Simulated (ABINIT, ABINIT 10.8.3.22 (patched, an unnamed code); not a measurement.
# WN2 (P-6m2): bands and cutoff in G0W0 with ABINIT

Wanted: a converged G0W0 gap of WN2 (P-6m2), or an estimate of the limit.

Program: ABINIT 10.8.3.22 (patched build). Level of theory: LDA and many-body steps on it, plane waves. Results are calculated unless marked as measured.

## Step 1: The starting structure

It takes space group P-6m2 (No. 187, hexagonal). Conventional cell: a = 2.916 Å, b = 2.916 Å, c = 3.901 Å, α = 90.00°, β = 90.00°, γ = 120.00°. Nearest to W lie 6 N at 2.09 Å. Nearest to N lie 1 N at 1.42 Å and 3 W at 2.09 Å. Farther neighbours and most contacts between anions are not listed.

Coordinates:

```cif
data_structure
_symmetry_space_group_name_H-M 'P 1'
_symmetry_Int_Tables_number 1
_cell_length_a 2.9164
_cell_length_b 2.9164
_cell_length_c 3.9011
_cell_angle_alpha 90.000
_cell_angle_beta 90.000
_cell_angle_gamma 120.000
_cell_volume 28.74
loop_
_atom_site_label
_atom_site_type_symbol
_atom_site_fract_x
_atom_site_fract_y
_atom_site_fract_z
_atom_site_occupancy
W1 W 0.66667 0.33333 0.50000 1
N2 N 0.00000 0.00000 0.81825 1
N3 N 0.00000 0.00000 0.18175 1
```

The cell and positions are those that the Materials Project relaxed with its own functionals (PBE, PBE+U or r2SCAN), kept fixed. Spin-orbit coupling is left out unless a step names it.

## Step 2: Empty states on the mesh, 3×3×4 mesh, 62 bands

This step: ABINIT 10.8.3.22 (patched build); DFT, LDA, plane waves, norm-conserving pseudopotentials.

The sums over transitions need many empty states on a uniform mesh; this step solves for them.

Input file run.abi:

```
acell 3*1.0 Angstrom
rprim 
  2.916411721865 -0.000000000017 0.000000000000
  -1.458205860918 2.525686639039 0.000000000000
  0.000000000000 0.000000000000 3.901108730000
ntypat 2
znucl 74 7
natom 3
typat 1 2 2
xred 
  0.666666666667 0.333333333333 0.500000000000
  0.000000000000 -0.000000000000 0.818249040000
  0.000000000000 -0.000000000000 0.181750960000
pp_dirpath "pseudos"
pseudos "W.upf, N.upf"
ecut 36
ngkpt 3 3 4
nshiftk 1
shiftk 0 0 0
kptopt 1
chksymbreak 0
iscf -2
irdden 1
istwfk *1
nband 62
nbdbuf 4
tolwfr 1e-09
nstep 60
prtvol 0
indata_prefix "in"
outdata_prefix "out"
tmpdata_prefix "tmp"
```

On the command line:

```bash
$ abinit run.abi > log
```

Numbers of over 12 decimals in the logs are rounded to 6 here.

The program printed:

```text
.Version 10.8.3.22 of ABINIT. v10.8.2 released Aug 2026.

 Symmetries : space group P-6 m 2 (#187); Bravais hP (primitive hexag.)
[... echo of the input left out ...]
== DATASET  1 ==================================================================
-   mpi_nproc: 1, omp_nthreads: -1 (-1 if OMP is not activated)

--- !DatasetInfo
iteration_state: {dtset: 1, }
dimensions: {natom: 3, nkpt: 9, mband: 62, nsppol: 1, nspinor: 1, nspden: 1, mpw: 2041, }
cutoff_energies: {ecut:  36.0, pawecutdg:  -1.0, }
[...]
2.24477    2.28406    2.28406    2.40313    2.40313    2.46566    2.64390    2.64390
   2.65991    2.65991    2.67471    2.72413    2.74782    2.74782    2.74924    2.81685
   2.84790    2.93469    2.97208    2.99580    2.99580    3.05238
 prteigrs : prtvol=0 or 1, do not print more k-points.

== END DATASET(S) ==============================================================
================================================================================

 -outvars: echo values of variables after computation  --------
            nband          62
             nkpt           9
          spgroup         187
 [... the other variables as echoed above ...]

 Calculation completed.
```

Elapsed: 26 s, on 1 MPI rank of Arm Neoverse V1, shared host; peak memory 0.07 GiB.

This step gave:

```yaml
gap: 1.260 eV
k_of_the_valence_top: 0.3333, 0.3333, 0.5
k_of_the_conduction_bottom: 0.3333, 0.3333, 0
least_direct_gap: 1.652 eV
k_points_computed: 9
lowest_point_of_the_top_converged_band_above_the_valence_top: 63.8129 eV
```

On this mesh the gap is 1.260 eV.

The density comes from a self-consistent run that is not shown.

## Step 3: Screening, 3×3×4 mesh, 20 bands, screening to 62.6 eV

The RPA dielectric matrix is built and inverted for each q.

This step: RPA screening on LDA, plane waves, norm-conserving pseudopotentials.

run.abi: that of step 2 with these lines changed.

```diff
@@ -21,10 +21,11 @@
 chksymbreak 0
-iscf -2
-irdden 1
 istwfk *1
-nband 62
-nbdbuf 4
-tolwfr 1e-09
-nstep 60
-prtvol 0
+occopt 1
+irdwfk 1
+optdriver 3
+nband 20
+ecuteps 2.3
+inclvkb 2
+awtr 1
+symchi 1
 indata_prefix "in"
```

On the command line:

```bash
$ abinit run.abi > log
```

The program printed:

```text
.Version 10.8.3.22 of ABINIT. v10.8.2 released Aug 2026.

 Symmetries : space group P-6 m 2 (#187); Bravais hP (primitive hexag.)
[... echo of the input left out ...]
== DATASET  1 ==================================================================
-   mpi_nproc: 1, omp_nthreads: -1 (-1 if OMP is not activated)

--- !DatasetInfo
iteration_state: {dtset: 1, }
dimensions: {natom: 3, nkpt: 9, mband: 20, nsppol: 1, nspinor: 1, nspden: 1, mpw: 2041, }
cutoff_energies: {ecut:  36.0, pawecutdg:  -1.0, }
electrons: {nelect:   2.40000000E+01, charge:   0.00000000E+00, occopt:   1.00000000E+00, tsmear:   1.00000000E-02, }

 SCREENING: Calculation of the susceptibility and dielectric matrices

 Based on a program developped by R.W. Godby, V. Olevano, G. Onida, and L. Reining.
 Incorporated in ABINIT by V. Olevano, G.-M. Rignanese, and M. Torrent.
.Using double precision arithmetic ; gwpc =  8

[... cell and pseudopotentials left out ...]
--------------------------------------------------------------------------------

 ==== K-mesh for the wavefunctions ====
 Number of points in the irreducible wedge :     9
[... list of points left out ...]
 Together with 12 symmetry operations and time-reversal symmetry
 yields    36 points in the full Brillouin Zone.

 ==== Q-mesh for the screening function ====
 Number of points in the irreducible wedge :     9
[... list of points left out ...]
 Together with 12 symmetry operations and time-reversal symmetry
 yields    36 points in the full Brillouin Zone.

 setmesh: FFT mesh size selected  =    15x   15x   24
          total number of points  =         5400

 vcoul_init : cutoff-mode = AUXILIARY_FUNCTION
 q-points for optical limit:   1
     1)      0.000010    0.000020    0.000030

- screening: taking advantage of time-reversal symmetry
- Maximum band index for partially occupied states nbvw = 12
- Remaining bands to be divided among processors   nbcw = 8
- Number of bands treated by each node ~8

 Number of electrons calculated from density =   24.0000; Expected =   24.0000
 average of density, n =  0.123765
 r_s =    1.2448
 omega_plasma =   33.9355 [eV]

 calculating chi0 at frequencies [eV] :
  1    0.000000E+00    0.000000E+00
  2    0.000000E+00    3.393554E+01

--------------------------------------------------------------------------------
  q-point number  1        q = ( 0.000000, 0.000000, 0.000000) [r.l.u.]
--------------------------------------------------------------------------------
[... chi0 elements left out ...]
 For q-point:  0.000010 0.000020 0.000030
  dielectric constant =  17.2073
  dielectric constant without local fields =  18.1965

  Average fulfillment of the sum rule on Im[epsilon] for q-point    1 :     22.64  [%]
[... wings left out ...]
  q-point number  2        q = ( 0.333333, 0.000000, 0.000000) [r.l.u.]
--------------------------------------------------------------------------------
[... chi0 elements left out ...]
  Average fulfillment of the sum rule on Im[epsilon] for q-point    2 :     37.04  [%]

 [... 7 further q-points ...]
```

It took 3.9 s on 1 MPI rank; peak memory 0.12 GiB.

Numbers from this step:

* ε∞ with local fields, on this mesh, along the program's q direction: 17.21
* the same without local fields: 18.20
* plasma frequency: 33.94 eV
* plane waves in the screening matrix: 23

Local fields lower ε∞ by 5 %. On a Γ-centred mesh this coarse the value itself is usually too large, while a short band sum pulls it down.

## Step 4: 20 bands, 62.6 eV

The self-energy is evaluated for the states that the input lists, and the levels follow from it, in one-shot runs by the linearised quasiparticle equation.

This step: G0W0 on LDA, plane waves, norm-conserving pseudopotentials.

run.abi: that of step 3 with these lines changed.

```diff
@@ -24,8 +24,19 @@
 irdwfk 1
-optdriver 3
+optdriver 4
 nband 20
+gwcalctyp 0
+ecutsigx 36
+symsigma 1
+nkptgw 3
+kptgw 
+  0.3333333333 0.3333333333 0.5000000000
+  0.3333333333 0.3333333333 0.0000000000
+  0.0000000000 0.0000000000 0.0000000000
+bdgw 
+  11 14
+  11 14
+  10 14
 ecuteps 2.3
-inclvkb 2
-awtr 1
-symchi 1
+irdscr 1
+ppmodel 1
 indata_prefix "in"
```

On the command line:

```bash
$ abinit run.abi > log
```

The program printed:

```text
.Version 10.8.3.22 of ABINIT. v10.8.2 released Aug 2026.

 Symmetries : space group P-6 m 2 (#187); Bravais hP (primitive hexag.)
[... echo of the input left out ...]
== DATASET  1 ==================================================================
-   mpi_nproc: 1, omp_nthreads: -1 (-1 if OMP is not activated)

--- !DatasetInfo
iteration_state: {dtset: 1, }
dimensions: {natom: 3, nkpt: 9, mband: 20, nsppol: 1, nspinor: 1, nspden: 1, mpw: 2041, }
cutoff_energies: {ecut:  36.0, pawecutdg:  -1.0, }
electrons: {nelect:   2.40000000E+01, charge:   0.00000000E+00, occopt:   1.00000000E+00, tsmear:   1.00000000E-02, }

 SIGMA: Calculation of the GW corrections

 Based on a program developped by R.W. Godby, V. Olevano, G. Onida, and L. Reining.
 Incorporated in ABINIT by V. Olevano, G.-M. Rignanese, and M. Torrent.
.Using double precision arithmetic ; gwpc =  8

[... cell and pseudopotentials left out ...]
--------------------------------------------------------------------------------

 ==== K-mesh for the wavefunctions ====
 Number of points in the irreducible wedge :     9
[... list of points left out ...]
 Together with 12 symmetry operations and time-reversal symmetry
 yields    36 points in the full Brillouin Zone.

 ==== Q-mesh for screening function ====
 Number of points in the irreducible wedge :     9
[... list of points left out ...]
 Together with 12 symmetry operations and time-reversal symmetry
 yields    36 points in the full Brillouin Zone.

 vcoul_init : cutoff-mode = AUXILIARY_FUNCTION
 q-points for optical limit:   1
     1)      0.000010    0.000020    0.000030
 setmesh: FFT mesh size selected  =    25x   25x   40
          total number of points  =        25000

 Number of electrons calculated from density =   24.0000; Expected =   24.0000
 average of density, n =  0.123765
 r_s =    1.2448
 omega_plasma =   33.9355 [eV]

 === KS Band Gaps ===
  >>>> For spin  1
   Minimum direct gap =   1.6519 [eV], located at k-point      :   0.3333  0.3333  0.5000
   Fundamental gap    =   1.2604 [eV], Top of valence bands at :   0.3333  0.3333  0.5000
                                       Bottom of conduction at :   0.3333  0.3333  0.0000
 SIGMA fundamental parameters:
 PLASMON POLE MODEL  1
 number of plane-waves for SigmaX                 2041
 number of plane-waves for SigmaC and W             23
 number of plane-waves for wavefunctions          2041
 number of bands                                    20
 number of independent spin polarizations            1
 number of spinorial components                      1
 number of k-points in IBZ                           9
 number of q-points in IBZ                           9
 number of symmetry operations                      12
 number of k-points in BZ                           36
 number of q-points in BZ                           36
 number of frequencies for dSigma/dE                 9
 frequency step for dSigma/dE [eV]                0.25
 number of omega for Sigma on real axis              0
 max omega for Sigma on real axis  [eV]           0.00
 zcut for avoiding poles [eV]                     0.10

 EPSILON^-1 parameters (SCR file):
 dimension of the eps^-1 matrix on file             23
 dimension of the eps^-1 matrix used                23
 number of plane-waves for wavefunctions          2041
 number of bands                                    20
 number of q-points in IBZ                           9
 number of frequencies                               2
 number of real frequencies                          1
 number of imag frequencies                          1

 matrix elements of self-energy operator (all in [eV])

 Perturbative Calculation

--- !SelfEnergy_ee
iteration_state: {dtset: 1, }
kpoint     : [   0.333,    0.333,    0.500, ]
spin       : 1
KS_gap     :    1.652
QP_gap     :    1.964
Delta_QP_KS:    0.312
data: !SigmaeeData |
     Band     E0 <VxcDFT>   SigX SigC(E0)      Z dSigC/dE  Sig(E)    E-E0       E
       11  10.580 -15.275 -17.954   3.862   0.810  -0.235 -14.317   0.958  11.537
       12  14.224 -17.990 -18.782   2.672   0.812  -0.232 -16.464   1.526  15.749
       13  15.875 -17.786 -12.303  -3.233   0.817  -0.224 -15.948   1.837  17.713
       14  16.050 -17.592 -12.518  -2.423   0.813  -0.231 -15.438   2.154  18.204

--- !SelfEnergy_ee
iteration_state: {dtset: 1, }
kpoint     : [   0.333,    0.333,    0.000, ]
spin       : 1
KS_gap     :    2.046
QP_gap     :    2.955
Delta_QP_KS:    0.909
data: !SigmaeeData |
     Band     E0 <VxcDFT>   SigX SigC(E0)      Z dSigC/dE  Sig(E)    E-E0       E
       11  12.821 -16.371 -17.254   2.692   0.816  -0.226 -14.895   1.476  14.297
       12  13.438 -17.775 -20.404   4.099   0.805  -0.242 -16.592   1.183  14.621
[...]
--- !SelfEnergy_ee
iteration_state: {dtset: 1, }
kpoint     : [   0.000,    0.000,    0.000, ]
spin       : 1
KS_gap     :    2.511
QP_gap     :    3.075
Delta_QP_KS:    0.563
data: !SigmaeeData |
     Band     E0 <VxcDFT>   SigX SigC(E0)      Z dSigC/dE  Sig(E)    E-E0       E
[...]
12  13.045 -16.557 -17.248   2.589   0.816  -0.225 -15.008   1.549  14.594
       13  15.556 -17.597 -12.717  -2.294   0.817  -0.224 -15.484   2.113  17.669
       14  15.556 -17.597 -12.717  -2.294   0.817  -0.224 -15.484   2.113  17.669

== END DATASET(S) ==============================================================
================================================================================

 -outvars: echo values of variables after computation  --------
           etotal      0.0000000000E+00
            nband          20
             nkpt           9
          spgroup         187
 [... the other variables as echoed above ...]

 Calculation completed.
```

Wall time 2.9 s (1 MPI rank); peak memory 0.12 GiB.

This step gave:

| Item | Value |
| --- | --- |
| G0W0 gap on the points computed | 1.827 eV |
| starting gap on the mesh | 1.260 eV |
| k of the valence top | 0.3333, 0.3333, 0.5 |
| k of the conduction bottom | 0.3333, 0.3333, 0 |
| Z at the valence top | 0.812 |
| Z at the conduction bottom | 0.816 |
| least direct G0W0 gap on the computed points | 1.964 eV |

The gap on the mesh goes from 1.26 eV to 1.83 eV, a correction of +0.57 eV.

## Step 5: Screening, 3×3×4 mesh, 31 bands, screening to 114.3 eV

This step: RPA screening on LDA, plane waves, norm-conserving pseudopotentials.

run.abi: that of step 4 with these lines changed.

```diff
@@ -24,19 +24,8 @@
 irdwfk 1
-optdriver 4
-nband 20
-gwcalctyp 0
-ecutsigx 36
-symsigma 1
-nkptgw 3
-kptgw 
-  0.3333333333 0.3333333333 0.5000000000
-  0.3333333333 0.3333333333 0.0000000000
-  0.0000000000 0.0000000000 0.0000000000
-bdgw 
-  11 14
-  11 14
-  10 14
-ecuteps 2.3
-irdscr 1
-ppmodel 1
+optdriver 3
+nband 31
+ecuteps 4.2
+inclvkb 2
+awtr 1
+symchi 1
 indata_prefix "in"
```

On the command line:

```bash
$ abinit run.abi > log
```

The program printed:

```text
.Version 10.8.3.22 of ABINIT. v10.8.2 released Aug 2026.

 Symmetries : space group P-6 m 2 (#187); Bravais hP (primitive hexag.)
[... echo of the input left out ...]
== DATASET  1 ==================================================================
-   mpi_nproc: 1, omp_nthreads: -1 (-1 if OMP is not activated)

--- !DatasetInfo
iteration_state: {dtset: 1, }
dimensions: {natom: 3, nkpt: 9, mband: 31, nsppol: 1, nspinor: 1, nspden: 1, mpw: 2041, }
cutoff_energies: {ecut:  36.0, pawecutdg:  -1.0, }
electrons: {nelect:   2.40000000E+01, charge:   0.00000000E+00, occopt:   1.00000000E+00, tsmear:   1.00000000E-02, }

 SCREENING: Calculation of the susceptibility and dielectric matrices

 Based on a program developped by R.W. Godby, V. Olevano, G. Onida, and L. Reining.
 Incorporated in ABINIT by V. Olevano, G.-M. Rignanese, and M. Torrent.
.Using double precision arithmetic ; gwpc =  8

[... cell and pseudopotentials left out ...]
--------------------------------------------------------------------------------

 ==== K-mesh for the wavefunctions ====
 Number of points in the irreducible wedge :     9
[... list of points left out ...]
 Together with 12 symmetry operations and time-reversal symmetry
 yields    36 points in the full Brillouin Zone.

 ==== Q-mesh for the screening function ====
 Number of points in the irreducible wedge :     9
[... list of points left out ...]
 Together with 12 symmetry operations and time-reversal symmetry
 yields    36 points in the full Brillouin Zone.

 setmesh: FFT mesh size selected  =    18x   18x   27
          total number of points  =         8748

 vcoul_init : cutoff-mode = AUXILIARY_FUNCTION
 q-points for optical limit:   1
     1)      0.000010    0.000020    0.000030

- screening: taking advantage of time-reversal symmetry
- Maximum band index for partially occupied states nbvw = 12
- Remaining bands to be divided among processors   nbcw = 19
- Number of bands treated by each node ~19

 Number of electrons calculated from density =   24.0000; Expected =   24.0000
 average of density, n =  0.123765
 r_s =    1.2448
 omega_plasma =   33.9355 [eV]

 calculating chi0 at frequencies [eV] :
  1    0.000000E+00    0.000000E+00
  2    0.000000E+00    3.393554E+01

--------------------------------------------------------------------------------
  q-point number  1        q = ( 0.000000, 0.000000, 0.000000) [r.l.u.]
--------------------------------------------------------------------------------
[... chi0 elements left out ...]
 For q-point:  0.000010 0.000020 0.000030
  dielectric constant =  17.0061
  dielectric constant without local fields =  18.5633

  Average fulfillment of the sum rule on Im[epsilon] for q-point    1 :     38.05  [%]
[... wings left out ...]
  q-point number  2        q = ( 0.333333, 0.000000, 0.000000) [r.l.u.]
--------------------------------------------------------------------------------
[... chi0 elements left out ...]
  Average fulfillment of the sum rule on Im[epsilon] for q-point    2 :     57.15  [%]

 [... 7 further q-points ...]
```

The job ended after 8.2 s (1 MPI rank; peak memory 0.12 GiB).

Numbers from this step:

```
ε∞ with local fields, on this mesh, along the program's q direction : 17.01
the same without local fields                                       : 18.56
plasma frequency                                                    : 33.94 eV
plane waves in the screening matrix                                 : 97
```

(Continued in part 2 of 2.)

[Paths, hosts, dates, memory and timing lines, banners, echoed tables and standing remarks are left out of the program output.]

[Logs are printed without paths, hosts, clocks, repeated set-up lines and the standing remarks that a program may print on its own settings, such as how far it seeks lower states.]

[Runs of the session that timed out or met a known fault of the program may be left out.]

[Hosts, paths, dates, database ids (printed as entryN), source tags and the programs' standing remarks are cut or masked in the printed files.]

[G0W0 gaps are taken among the corrected bands and points alone; a level outside them can change the order at an edge.]

[Where the unnamed code stands beside ABINIT at settings called matched, ABINIT's density can come from a denser mesh and the files from another edition; pairs whose starting gaps differed by over 0.03 eV were left out, so agreement reads better than it is.]
